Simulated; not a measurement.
# Cost against accuracy in the optics of CdH2S2 (model structure), part 2 of 2

Settings are changed, step by step, from a base run on CdH2S2 (model structure). The structure is a model built here, which may or may not match a known phase.

DFT, PBE, plane-wave PAW, default files, scalar-relativistic, independent-particle optical response without local fields.

So far. Step 5 (Functional r2SCAN): The static polarisability goes from 1.93 to 1.65 Å, the least direct gap goes from 2.56 to 3.20 eV, the onset goes from 2.64 to 3.27 eV and the strongest peak goes from 5.25 to 5.75 eV, at 2.0 times the base run's time. Step 7 (Coarser mesh, 6×6×1): The static polarisability stays at 1.93 Å, the least direct gap stays at 2.56 eV, the onset stays at 2.64 eV and the strongest peak stays at 5.25 eV, in 41 % of the base run's time.

## Step 8: Settings drawn wide

A setting or two is moved away from the usual value to see whether the spectrum cares.

The input, input.yaml:

```yaml
crystal:
  lattice:
    - [4.2121167649, 0.0, 0.0]
    - [-2.1060583825, 3.6478001221, 0.0]
    - [0.0, 0.0, 20.21]
  atoms:
    - { symbol: Cd, position: [0.3333333333, 0.6666666667, 0.5] }
    - { symbol: S, position: [0.0, 0.0, 0.5620511503] }
    - { symbol: S, position: [0.6666666667, 0.3333333333, 0.4379488497] }
    - { symbol: H, position: [0.0, 0.0, 0.6290105767] }
    - { symbol: H, position: [0.6666666667, 0.3333333333, 0.3709894233] }
  symmetry: { detect: false }
kpoints:
  mp_grid: { grid: [7, 7, 1] }
scf:
  occupations: { method: fixed }
hamiltonian:
  xc: pbe
  pseudopotentials: { kind: paw, source: dft }
output:
  optics:
    e_range: [0, 12]
    de: 0.05
    sigma: 0.05
    nscf_kmesh: { grid: [12, 12, 1] }
    bands: { spectra_wanted_up_to: 12 }
```

Launch:

```sh
> dft run input.yaml --threads 4 --pin off --max-ram 8192MiB --backend cpu --events-out ev --progress --plain --runs-dir out
```

Run time: 2.9 min. Hardware: 4 threads of Intel Xeon Platinum 8488C (Sapphire Rapids), shared host; peak memory 3.8 GiB.

This step gave:

```
static polarisability along x                       : 1.933 Å
peak absorbance                                     : 20.38 %
bands summed                                        : 59
spectra valid up to                                 : 16.81 eV
program's estimate of the k-sum error in Im epsilon : 0.1 %
electrons in the f-sum                              : 15.17
```

The absorbance of the free sheet has structure finer than the step of the table below, so its rows give means over 0.25 eV, whole bins alone (the curve runs from 0 to 12 eV). Peaks (eV: height): base run 5.250: 20.4, 6.450: 11.2, 7.000: 11.9, 9.550: 9.54, 11.800: 8.97; settings drawn wide 5.250: 20.4, 6.450: 11.2, 7.000: 12.0, 9.550: 9.54, 11.800: 8.91.

The runs together. Table of absorbance of the free sheet by photon energy; means over each step:

```
photon energy (eV)  base run (%)  settings drawn wide (%)
              2.25             0                        0
              2.50        0.0978                   0.0983
              2.75         0.822                    0.823
              3.00          2.49                     2.49
              3.25          2.51                     2.51
              3.50          2.36                     2.36
              3.75          2.09                     2.09
              4.00          4.11                     4.10
              4.25          5.85                     5.84
              4.50          8.28                     8.28
              4.75          7.44                     7.43
              5.00          8.85                     8.84
              5.25          15.3                     15.3
              5.50          9.63                     9.64
              5.75          7.10                     7.09
              6.00          5.43                     5.43
              6.25          5.17                     5.15
              6.50          9.10                     9.12
              6.75          9.16                     9.12
              7.00          10.8                     10.8
              7.25          8.00                     8.01
              7.50          8.00                     8.03
              7.75          7.38                     7.39
              8.00          8.56                     8.55
              8.25          8.52                     8.53
              8.50          8.29                     8.30
              8.75          7.46                     7.46
              9.00          8.60                     8.59
              9.25          6.70                     6.72
              9.50          7.62                     7.61
              9.75          5.65                     5.66
             10.00          6.52                     6.51
             10.25          6.23                     6.24
             10.50          6.09                     6.08
             10.75          4.49                     4.50
             11.00          4.42                     4.43
             11.25          5.79                     5.77
             11.50          7.39                     7.42
             11.75          7.93                     7.87
```

The static polarisability stays at 1.93 Å, the least direct gap stays at 2.56 eV, the onset stays at 2.64 eV and the strongest peak stays at 5.25 eV, at 8.9 times the base run's time.

## Step 9: Runs side by side

Missteps, static runs and runs along another axis are left out of this table.

Times are for 4 threads of Intel Xeon Platinum 8488C (Sapphire Rapids), shared host. Results by setting:

```
no.                  run  static polarisability along x (Å)  least direct gap on the mesh (eV)  onset (0.5 % absorbance, or the direct gap if higher) (eV)  strongest absorbance peak (eV)     time  memory (GiB)
  1             spectrum                              1.934                              2.556                                                       2.641                           5.249     20 s           1.3
  2  spin-orbit coupling                              1.936                              2.548                                                       2.638                           5.248  2.3 min           2.3
  3    functional r2SCAN                              1.653                              3.196                                                       3.270                           5.753     39 s           1.6
  4  coarser mesh, 6×6×1                              1.934                              2.556                                                       2.641                           5.249      8 s           1.0
  5  settings drawn wide                              1.933                              2.556                                                       2.641                           5.249  2.9 min           3.8
```

## Step 10: What came out

```json
{"static polarisability along x": "1.93 Å", "onset (0.5 % absorbance, or the direct gap if higher)": "2.64 eV", "strongest absorbance peak": "5.25 eV", "peak absorbance": "20.4 %"}
```

The static polarisability, missteps apart, moves most in “functional r2SCAN” (-15 %). It changes by under 1 % in “spin-orbit coupling”, “settings drawn wide” and “coarser mesh, 6×6×1”. In the base run the highest peak of the absorbance is 20.4 % of normally incident light, at 5.25 eV (E ∥ x, up to 12 eV). Across the runs of step 9 the static polarisability along x runs from 1.65 Å (functional r2SCAN) to 1.94 Å (spin-orbit coupling), while the wall time spans a factor of 22. Excitons and phonon-assisted transitions are missing, and so are local fields; PBE gaps are as a rule too small, which pulls the onset down and the polarisability up. In the base run ε includes the program's bounded estimate of what the bands above those summed add. In the base run the cell is 20.2 Å high, and the in-plane polarisability is (ε − 1) times that height over 4π; a run in another cell uses its own height.

[Logs are printed without paths, hosts, clocks, repeated set-up lines and the standing remarks that a program may print on its own settings, such as how far it seeks lower states.]

[Hosts, paths, dates, database ids (printed as entryN), source tags and the programs' standing remarks are cut or masked in the printed files.]
